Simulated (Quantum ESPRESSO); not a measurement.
# AlAs (F-43m): phonons against volume, part 5 of 8

Which modes of AlAs drive its thermal expansion?

What experiment has found for this phase:
- heat capacity C_P per formula unit 45.8 J/mol/K and bulk modulus 77 GPa near room temperature (given in “High-Throughput Prediction of Finite-Temperature Properties using the Quasi-Harmonic Approximation”, 2016, arXiv:1603.06924)

Quantum ESPRESSO 7.5; DFT PBE, scalar-relativistic, plane waves, GBRV ultrasoft pseudopotentials.

So far. Step 4 (Ground state at this cell): On a basis chosen for the relaxed cell the pressure is 0.004 GPa, small enough for phonons. Step 5 (Born charges and dielectric tensor): The Born charges sum to zero within 0.077 e; the rest is removed before use. Acoustic frequencies in this log differ from zero by the error of the sum rule, which ph.x does not impose.

### 6. A displaced supercell

One atom (for the harmonic constants) or a pair of atoms (for the cubic ones) is moved by a few hundredths of an ångström; the forces on all atoms give a column of force constants. The threshold is tight because the forces are small.

System of this step: AlAs. The cell holds 54 atoms: 27 Al and 27 As. Its edges and angles: a = 12.163 Å, b = 12.163 Å, c = 12.163 Å, α = 60.0°, β = 60.0°, γ = 60.0°. It derives from AlAs, repeated 3×3×3.

Input file disp-00001.in:

```
&control
   calculation = 'scf'
   prefix = 'x'
   outdir = './tmp'
   pseudo_dir = './pseudo'
   tprnfor = .true.
   disk_io = 'none'
/
&system
   ibrav = 0
   nat = 54
   ntyp = 2
   ecutwfc = 40.0
   ecutrho = 240.0
   occupations = 'fixed'
   nbnd = 110
/
&electrons
   conv_thr = 1.0d-11
   mixing_beta = 0.7
   electron_maxstep = 100
/
ATOMIC_SPECIES
 Al     26.9815  Al.upf
 As     74.9216  As.upf
CELL_PARAMETERS angstrom
     0.000000000    8.600367222    8.600367222
     8.600367222    0.000000000    8.600367222
     8.600367222    8.600367222    0.000000000
ATOMIC_POSITIONS crystal
 Al     0.001644364   0.000000000   0.000000000
 Al     0.333333333   0.000000000   0.000000000
 Al     0.666666667   0.000000000   0.000000000
 Al     0.000000000   0.333333333   0.000000000
 Al     0.333333333   0.333333333   0.000000000
 Al     0.666666667   0.333333333   0.000000000
 Al     0.000000000   0.666666667   0.000000000
 Al     0.333333333   0.666666667   0.000000000
 Al     0.666666667   0.666666667   0.000000000
 Al     0.000000000   0.000000000   0.333333333
 Al     0.333333333   0.000000000   0.333333333
 Al     0.666666667   0.000000000   0.333333333
 Al     0.000000000   0.333333333   0.333333333
 Al     0.333333333   0.333333333   0.333333333
 Al     0.666666667   0.333333333   0.333333333
 Al     0.000000000   0.666666667   0.333333333
 Al     0.333333333   0.666666667   0.333333333
 Al     0.666666667   0.666666667   0.333333333
 Al     0.000000000   0.000000000   0.666666667
 Al     0.333333333   0.000000000   0.666666667
 Al     0.666666667   0.000000000   0.666666667
 Al     0.000000000   0.333333333   0.666666667
 Al     0.333333333   0.333333333   0.666666667
 Al     0.666666667   0.333333333   0.666666667
 Al     0.000000000   0.666666667   0.666666667
 Al     0.333333333   0.666666667   0.666666667
 Al     0.666666667   0.666666667   0.666666667
 As     0.083333333   0.083333333   0.083333333
 As     0.416666667   0.083333333   0.083333333
 As     0.750000000   0.083333333   0.083333333
 As     0.083333333   0.416666667   0.083333333
 As     0.416666667   0.416666667   0.083333333
 As     0.750000000   0.416666667   0.083333333
 As     0.083333333   0.750000000   0.083333333
 As     0.416666667   0.750000000   0.083333333
 As     0.750000000   0.750000000   0.083333333
 As     0.083333333   0.083333333   0.416666667
 As     0.416666667   0.083333333   0.416666667
 As     0.750000000   0.083333333   0.416666667
 As     0.083333333   0.416666667   0.416666667
 As     0.416666667   0.416666667   0.416666667
 As     0.750000000   0.416666667   0.416666667
 As     0.083333333   0.750000000   0.416666667
 As     0.416666667   0.750000000   0.416666667
 As     0.750000000   0.750000000   0.416666667
 As     0.083333333   0.083333333   0.750000000
 As     0.416666667   0.083333333   0.750000000
 As     0.750000000   0.083333333   0.750000000
 As     0.083333333   0.416666667   0.750000000
 As     0.416666667   0.416666667   0.750000000
 As     0.750000000   0.416666667   0.750000000
 As     0.083333333   0.750000000   0.750000000
 As     0.416666667   0.750000000   0.750000000
 As     0.750000000   0.750000000   0.750000000
K_POINTS automatic
 2 2 2 0 0 0
```

On the command line:

```
OMP_NUM_THREADS=1 mpirun -n 2 pw.x -nk 2 -in disp-00001.in > disp-00001.out
```

What it wrote:

```text
[banner, memory and clock lines left out]
Program PWSCF v.7.5

     Message from routine setup:
     using ibrav=0 with symmetry is DISCOURAGED, use correct ibrav instead

     G-vector sticks info

     bravais-lattice index     =            0
     lattice parameter (alat)  =      22.9843  a.u.
     unit-cell volume          =    8585.7370 (a.u.)^3
     number of atoms/cell      =           54
     number of atomic types    =            2
     number of electrons       =       216.00
     number of Kohn-Sham states=          110
     kinetic-energy cutoff     =      40.0000  Ry
     charge density cutoff     =     240.0000  Ry
     scf convergence threshold =      1.0E-11
     mixing beta               =       0.7000
     number of iterations used =            8  plain     mixing
     Exchange-correlation= SLA  PW   PBE  PBE
                           (   1   4   3   4   0   0   0)

     celldm(1)=  22.984278  celldm(2)=   0.000000  celldm(3)=   0.000000
     celldm(4)=   0.000000  celldm(5)=   0.000000  celldm(6)=   0.000000

     crystal axes: (cart. coord. in units of alat)
               a(1) = (   0.000000   0.707107   0.707107 )
               a(2) = (   0.707107   0.000000   0.707107 )
               a(3) = (   0.707107   0.707107   0.000000 )

     reciprocal axes: (cart. coord. in units 2 pi/alat)
               b(1) = ( -0.707107  0.707107  0.707107 )
               b(2) = (  0.707107 -0.707107  0.707107 )
               b(3) = (  0.707107  0.707107 -0.707107 )

     PseudoPot. # 1 for Al read from file:
     ./pseudo/Al.upf
     Pseudo is Ultrasoft + core correction, Zval =  3.0
     Using radial grid of  893 points,  3 beta functions with:
                l(1) =   0
                l(2) =   1
                l(3) =   2
     Q(r) pseudized with  8 coefficients,  rinner =    0.900   0.900   0.900
                                                       0.900   0.900

     PseudoPot. # 2 for As read from file:
     ./pseudo/As.upf
     Pseudo is Ultrasoft + core correction, Zval =  5.0
     Using radial grid of  875 points,  6 beta functions with:
                l(1) =   0
                l(2) =   0
                l(3) =   1
                l(4) =   1
                l(5) =   2
                l(6) =   2
     Q(r) pseudized with  8 coefficients,  rinner =    1.300   1.300   1.300
                                                       1.300   1.300

     atomic species   valence    mass     pseudopotential
     Al                3.00    26.98150     Al( 1.00)
     As                5.00    74.92160     As( 1.00)

      2 Sym. Ops. (no inversion) found

   Cartesian axes

     site n.     atom                  positions (alat units)
         1        Al     tau(   1) = (   0.0000000   0.0011627   0.0011627  )
         2        Al     tau(   2) = (   0.0000000   0.2357023   0.2357023  )
         3        Al     tau(   3) = (   0.0000000   0.4714045   0.4714045  )
         4        Al     tau(   4) = (   0.2357023   0.0000000   0.2357023  )
         5        Al     tau(   5) = (   0.2357023   0.2357023   0.4714045  )
         6        Al     tau(   6) = (   0.2357023   0.4714045   0.7071068  )
         7        Al     tau(   7) = (   0.4714045   0.0000000   0.4714045  )
         8        Al     tau(   8) = (   0.4714045   0.2357023   0.7071068  )
         9        Al     tau(   9) = (   0.4714045   0.4714045   0.9428090  )
        10        Al     tau(  10) = (   0.2357023   0.2357023   0.0000000  )
        11        Al     tau(  11) = (   0.2357023   0.4714045   0.2357023  )
        12        Al     tau(  12) = (   0.2357023   0.7071068   0.4714045  )
        13        Al     tau(  13) = (   0.4714045   0.2357023   0.2357023  )
        14        Al     tau(  14) = (   0.4714045   0.4714045   0.4714045  )
        15        Al     tau(  15) = (   0.4714045   0.7071068   0.7071068  )
        16        Al     tau(  16) = (   0.7071068   0.2357023   0.4714045  )
[...]
20        Al     tau(  20) = (   0.4714045   0.7071068   0.2357023  )
        21        Al     tau(  21) = (   0.4714045   0.9428090   0.4714045  )
        22        Al     tau(  22) = (   0.7071068   0.4714045   0.2357023  )
        23        Al     tau(  23) = (   0.7071068   0.7071068   0.4714045  )
        24        Al     tau(  24) = (   0.7071068   0.9428090   0.7071068  )
        25        Al     tau(  25) = (   0.9428090   0.4714045   0.4714045  )
        26        Al     tau(  26) = (   0.9428090   0.7071068   0.7071068  )
        27        Al     tau(  27) = (   0.9428090   0.9428090   0.9428090  )
        28        As     tau(  28) = (   0.1178511   0.1178511   0.1178511  )
        29        As     tau(  29) = (   0.1178511   0.3535534   0.3535534  )
        30        As     tau(  30) = (   0.1178511   0.5892557   0.5892557  )
        31        As     tau(  31) = (   0.3535534   0.1178511   0.3535534  )
        32        As     tau(  32) = (   0.3535534   0.3535534   0.5892557  )
        33        As     tau(  33) = (   0.3535534   0.5892557   0.8249579  )
        34        As     tau(  34) = (   0.5892557   0.1178511   0.5892557  )
        35        As     tau(  35) = (   0.5892557   0.3535534   0.8249579  )
        36        As     tau(  36) = (   0.5892557   0.5892557   1.0606602  )
        37        As     tau(  37) = (   0.3535534   0.3535534   0.1178511  )
        38        As     tau(  38) = (   0.3535534   0.5892557   0.3535534  )
        39        As     tau(  39) = (   0.3535534   0.8249579   0.5892557  )
        40        As     tau(  40) = (   0.5892557   0.3535534   0.3535534  )
        41        As     tau(  41) = (   0.5892557   0.5892557   0.5892557  )
        42        As     tau(  42) = (   0.5892557   0.8249579   0.8249579  )
        43        As     tau(  43) = (   0.8249579   0.3535534   0.5892557  )
[...]
47        As     tau(  47) = (   0.5892557   0.8249579   0.3535534  )
        48        As     tau(  48) = (   0.5892557   1.0606602   0.5892557  )
        49        As     tau(  49) = (   0.8249579   0.5892557   0.3535534  )
        50        As     tau(  50) = (   0.8249579   0.8249579   0.5892557  )
        51        As     tau(  51) = (   0.8249579   1.0606602   0.8249579  )
        52        As     tau(  52) = (   1.0606602   0.5892557   0.5892557  )
        53        As     tau(  53) = (   1.0606602   0.8249579   0.8249579  )
        54        As     tau(  54) = (   1.0606602   1.0606602   1.0606602  )

     number of k points=     6
                       cart. coord. in units 2pi/alat
        k(    1) = (   0.0000000   0.0000000   0.0000000), wk =   0.2500000
[...]
total energy              =   -1270.36418241 Ry
     estimated scf accuracy    <       0.00000028 Ry

     iteration # 12     ecut=    40.00 Ry     beta= 0.70
     Davidson diagonalization with overlap
     ethr =  1.29E-10,  avg # of iterations =  7.2

     total energy              =   -1270.36418263 Ry
     estimated scf accuracy    <       0.00000021 Ry

     iteration # 13     ecut=    40.00 Ry     beta= 0.70
     Davidson diagonalization with overlap
     ethr =  9.57E-11,  avg # of iterations =  2.0

     total energy              =   -1270.36418259 Ry
     estimated scf accuracy    <       0.00000009 Ry

     iteration # 14     ecut=    40.00 Ry     beta= 0.70
     Davidson diagonalization with overlap
     ethr =  4.17E-11,  avg # of iterations =  3.0

     total energy              =   -1270.36418263 Ry
     estimated scf accuracy    <       0.00000002 Ry

     iteration # 15     ecut=    40.00 Ry     beta= 0.70
     Davidson diagonalization with overlap
     ethr =  1.04E-11,  avg # of iterations =  5.5

     total energy              =   -1270.36418263 Ry
     estimated scf accuracy    <       0.00000001 Ry

     iteration # 16     ecut=    40.00 Ry     beta= 0.70
     Davidson diagonalization with overlap
     ethr =  5.46E-12,  avg # of iterations =  3.7

     total energy              =   -1270.36418263 Ry
     estimated scf accuracy    <          1.6E-09 Ry

     iteration # 17     ecut=    40.00 Ry     beta= 0.70
     Davidson diagonalization with overlap
     ethr =  7.53E-13,  avg # of iterations =  5.0

     total energy              =   -1270.36418263 Ry
     estimated scf accuracy    <          3.3E-10 Ry

     iteration # 18     ecut=    40.00 Ry     beta= 0.70
     Davidson diagonalization with overlap
     ethr =  1.52E-13,  avg # of iterations =  3.7

     total energy              =   -1270.36418263 Ry
     estimated scf accuracy    <          1.1E-10 Ry

     iteration # 19     ecut=    40.00 Ry     beta= 0.70
     Davidson diagonalization with overlap
     ethr =  1.00E-13,  avg # of iterations =  2.0

     total energy              =   -1270.36418263 Ry
     estimated scf accuracy    <          1.3E-11 Ry

     iteration # 20     ecut=    40.00 Ry     beta= 0.70
     Davidson diagonalization with overlap
     ethr =  1.00E-13,  avg # of iterations =  1.0

     total energy              =   -1270.36418263 Ry
     estimated scf accuracy    <          3.2E-11 Ry

     iteration # 21     ecut=    40.00 Ry     beta= 0.70
     Davidson diagonalization with overlap
     ethr =  1.00E-13,  avg # of iterations =  1.0

     total energy              =   -1270.36418263 Ry
     estimated scf accuracy    <          1.5E-11 Ry

     iteration # 22     ecut=    40.00 Ry     beta= 0.70
     Davidson diagonalization with overlap
     ethr =  1.00E-13,  avg # of iterations =  1.0

     End of self-consistent calculation

          k = 0.0000 0.0000 0.0000 ( 36661 PWs)   bands (ev):

    -7.1487  -6.2589  -6.2518  -6.2507  -6.2507  -6.2507  -6.2507  -6.2495
    -6.2431  -5.9346  -5.9293  -5.9291  -5.9290  -5.9288  -5.9236  -5.4335
    -5.4233  -5.4223  -5.4221  -5.4215  -5.4213  -5.4213  -5.4211  -5.4206
    -5.4203  -5.4193  -5.4087  -0.4485  -0.4456  -0.4445  -0.4428  -0.4424
    -0.4419  -0.4419  -0.4415  -0.4411  -0.4395  -0.4383  -0.4356   0.1252
     0.1278   0.1304   0.1305   0.1305   0.1305   0.1331   0.1356   0.2886
     0.2905   0.2910   0.2911   0.2915   0.2936   1.1383   1.1401   1.1428
     1.1438   1.1442   1.1446   1.1446   1.1450   1.1453   1.1463   1.1492
     1.1508   2.7881   2.7919   2.7919   2.7935   2.7941   2.7941   2.7941
     2.7942   2.7948   2.7962   2.7963   2.7998   3.0333   3.0365   3.0369
     3.0380   3.0387   3.0391   3.0391   3.0395   3.0401   3.0412   3.0417
     3.0451   3.8689   3.8768   3.8774   3.8780   3.8801   3.8803   3.8804
     3.8804   3.8806   3.8806   3.8806   3.8808   3.8830   3.8835   3.8841
     3.8924   4.5270   4.5290   4.5311   6.2627   6.7261

          k =-0.3536-0.3536 0.3536 ( 36662 PWs)   bands (ev):

    -6.8932  -6.8930  -6.2885  -6.2832  -6.2819  -6.2819  -6.2806  -6.2757
    -5.8697  -5.8642  -5.8639  -5.8639  -5.8635  -5.8586  -5.8093  -5.4617
    -5.4553  -5.4543  -5.4543  -5.4533  -5.4493  -5.4241  -5.4212  -5.4210
[...]
4.2690   4.2722   4.2722   4.2757   6.5076   6.6379

          k =-0.7071 0.0000 0.0000 ( 36768 PWs)   bands (ev):

[...]
4.1903   4.1917   4.1918   4.1931   6.0200   6.8014

          k = 0.3536-0.3536-0.3536 ( 36662 PWs)   bands (ev):

[...]
4.2669   4.2706   4.2742   4.2742   6.5068   6.6372

          k =-0.3536-0.3536-0.3536 ( 36662 PWs)   bands (ev):

[...]
4.2702   4.2703   4.2739   4.2778   6.5084   6.6393

          k = 0.0000-0.7071 0.0000 ( 36768 PWs)   bands (ev):

[...]
-0.0438  -0.0420  -0.0412  -0.0405  -0.0396  -0.0388  -0.0381  -0.0363
     1.2528   1.2549   1.2556   1.2577   1.7041   1.7066   1.7066   1.7091
     1.9005   1.9024   1.9029   1.9045   1.9049   1.9065   1.9067   1.9084
     1.9378   1.9382   1.9387   1.9391   2.4225   2.4240   2.4689   2.4701
     2.4716   2.4723   2.4730   2.4737   2.4753   2.4762   2.5053   2.5059
     2.9024   2.9039   2.9065   2.9073   2.9331   2.9348   2.9365   2.9369
     2.9372   2.9376   2.9396   2.9420   3.2946   3.2991   3.3016   3.3017
     3.3022   3.3022   3.3048   3.3093   3.7687   3.7707   3.7736   3.7758
     4.1879   4.1908   4.1925   4.1957   6.0200   6.8014

     highest occupied, lowest unoccupied level (ev):     4.5311    6.0200

!    total energy              =   -1270.36418263 Ry
     estimated scf accuracy    <          6.8E-13 Ry

     The total energy is the sum of the following terms:
     one-electron contribution =     100.73907558 Ry
     hartree contribution      =      45.49649217 Ry
     xc contribution           =    -968.19043453 Ry
     ewald contribution        =    -448.40931586 Ry

     convergence has been achieved in  22 iterations

     Forces acting on atoms (cartesian axes, Ry/au):

     atom    1 type  1   force =    -0.00018190   -0.00509356   -0.00509356
     atom    2 type  1   force =    -0.00014284    0.00031669    0.00031669
     atom    3 type  1   force =     0.00014711    0.00031195    0.00031195
     atom    4 type  1   force =     0.00024021   -0.00041937    0.00022050
     atom    5 type  1   force =    -0.00000003    0.00009005    0.00008972
     atom    6 type  1   force =    -0.00024016    0.00021754   -0.00042075
     atom    7 type  1   force =     0.00009444   -0.00027441    0.00007445
     atom    8 type  1   force =    -0.00009613    0.00007377   -0.00027584
     atom    9 type  1   force =    -0.00000009    0.00008940    0.00009029
     atom   10 type  1   force =     0.00024021    0.00022050   -0.00041937
     atom   11 type  1   force =    -0.00000003    0.00008972    0.00009005
     atom   12 type  1   force =    -0.00024016   -0.00042075    0.00021754
     atom   13 type  1   force =     0.00009590   -0.00000587   -0.00000587
     atom   14 type  1   force =    -0.00009611   -0.00000636   -0.00000636
     atom   15 type  1   force =     0.00000038    0.00001315    0.00001315
     atom   16 type  1   force =    -0.00000131   -0.00002163   -0.00002071
[...]
atom   47 type  2   force =     0.00003434   -0.00001614   -0.00004472
     atom   48 type  2   force =    -0.00003411   -0.00004415   -0.00001566
     atom   49 type  2   force =    -0.00002752    0.00004596   -0.00002156
     atom   50 type  2   force =    -0.00000011   -0.00001922   -0.00001928
     atom   51 type  2   force =     0.00002733   -0.00002102    0.00004557
     atom   52 type  2   force =    -0.00002306    0.00001136    0.00001136
     atom   53 type  2   force =     0.00002323    0.00001171    0.00001171
     atom   54 type  2   force =     0.00000001   -0.00001110   -0.00001110

     Total force =     0.008841     Total SCF correction =     0.000002
     Message from routine punch:
     Nothing written, as per user request (disk_io='none')
```

It took 18 min on 2 MPI ranks of Intel Xeon 6975P-C (Granite Rapids), shared host; 35 min of CPU time.

This step gave:

| Property | Result |
| --- | --- |
| gap on the k-mesh | 1.489 eV |

Force (size) by element, in eV/Å:

```tsv
element	atoms	mean	spread (r.m.s.)	least	largest
Al	27	0.012	0.034	0.000	0.185
As	27	0.009	0.023	0.000	0.091
```

The atoms with the largest values:

```tsv
atom	x, y, z (Å)	force (eV/Å)
Al1	0.00, 0.01, 0.01	-0.005, -0.131, -0.131
As28	1.43, 1.43, 1.43	0.046, 0.055, 0.055
As30	1.43, 7.17, 7.17	-0.042, 0.052, 0.052
Al4	2.87, 0.00, 2.87	0.006, -0.011, 0.006
Al10	2.87, 2.87, 0.00	0.006, 0.006, -0.011
Al6	2.87, 5.73, 8.60	-0.006, 0.006, -0.011
Al12	2.87, 8.60, 5.73	-0.006, -0.011, 0.006
As34	7.17, 1.43, 7.17	0.000, 0.009, 0.010
```

At this level the gap is 1.49 eV on the k-mesh of the self-consistent run, which can miss the band edges.

### 7. A displaced supercell

One atom (for the harmonic constants) or a pair of atoms (for the cubic ones) is moved by a few hundredths of an ångström; the forces on all atoms give a column of force constants. The threshold is tight because the forces are small.

disp-00002.in, as its differences from disp-00001.in of step 6:

```diff
@@ -30,3 +30,3 @@
 ATOMIC_POSITIONS crystal
- Al     0.001644364   0.000000000   0.000000000
+ Al     0.000000000   0.000000000   0.000000000
  Al     0.333333333   0.000000000   0.000000000
@@ -57,3 +57,3 @@
  Al     0.666666667   0.666666667   0.666666667
- As     0.083333333   0.083333333   0.083333333
+ As     0.084977697   0.083333333   0.083333333
  As     0.416666667   0.083333333   0.083333333
```

On the command line:

```
OMP_NUM_THREADS=1 mpirun -n 2 pw.x -nk 2 -in disp-00002.in > disp-00002.out
```

What it wrote:

```text
[banner, memory and clock lines left out]
Program PWSCF v.7.5

     Message from routine setup:
     using ibrav=0 with symmetry is DISCOURAGED, use correct ibrav instead

     G-vector sticks info

     bravais-lattice index     =            0
     lattice parameter (alat)  =      22.9843  a.u.
     unit-cell volume          =    8585.7370 (a.u.)^3
     number of atoms/cell      =           54
     number of atomic types    =            2
     number of electrons       =       216.00
[...]
atom    1 type  1   force =     0.00164291    0.00203743    0.00203743
     atom    2 type  1   force =    -0.00180402    0.00215387    0.00215387
     atom    3 type  1   force =     0.00000127   -0.00010822   -0.00010822
[...]
atom   53 type  2   force =     0.00000003    0.00000101    0.00000101
     atom   54 type  2   force =    -0.00000901   -0.00000014   -0.00000014

     Total force =     0.009281     Total SCF correction =     0.000002
     Message from routine punch:
     Nothing written, as per user request (disk_io='none')
[key lines of the parts left out:]
!    total energy              =   -1270.36417110 Ry
convergence has been achieved in  22 iterations
```

The job ended after 18 min (2 MPI ranks).

[end of part 5 of 8]

[Logs are printed without paths, hosts, clocks, repeated set-up lines and the standing remarks that a program may print on its own settings, such as how far it seeks lower states.]

[Hosts, paths, dates, database ids (printed as entryN), source tags and the programs' standing remarks are cut or masked in the printed files.]

[A step with changed settings may run another functional than the one named; its input shows which.]

[Of the runs on displaced cells, only some may be shown.]
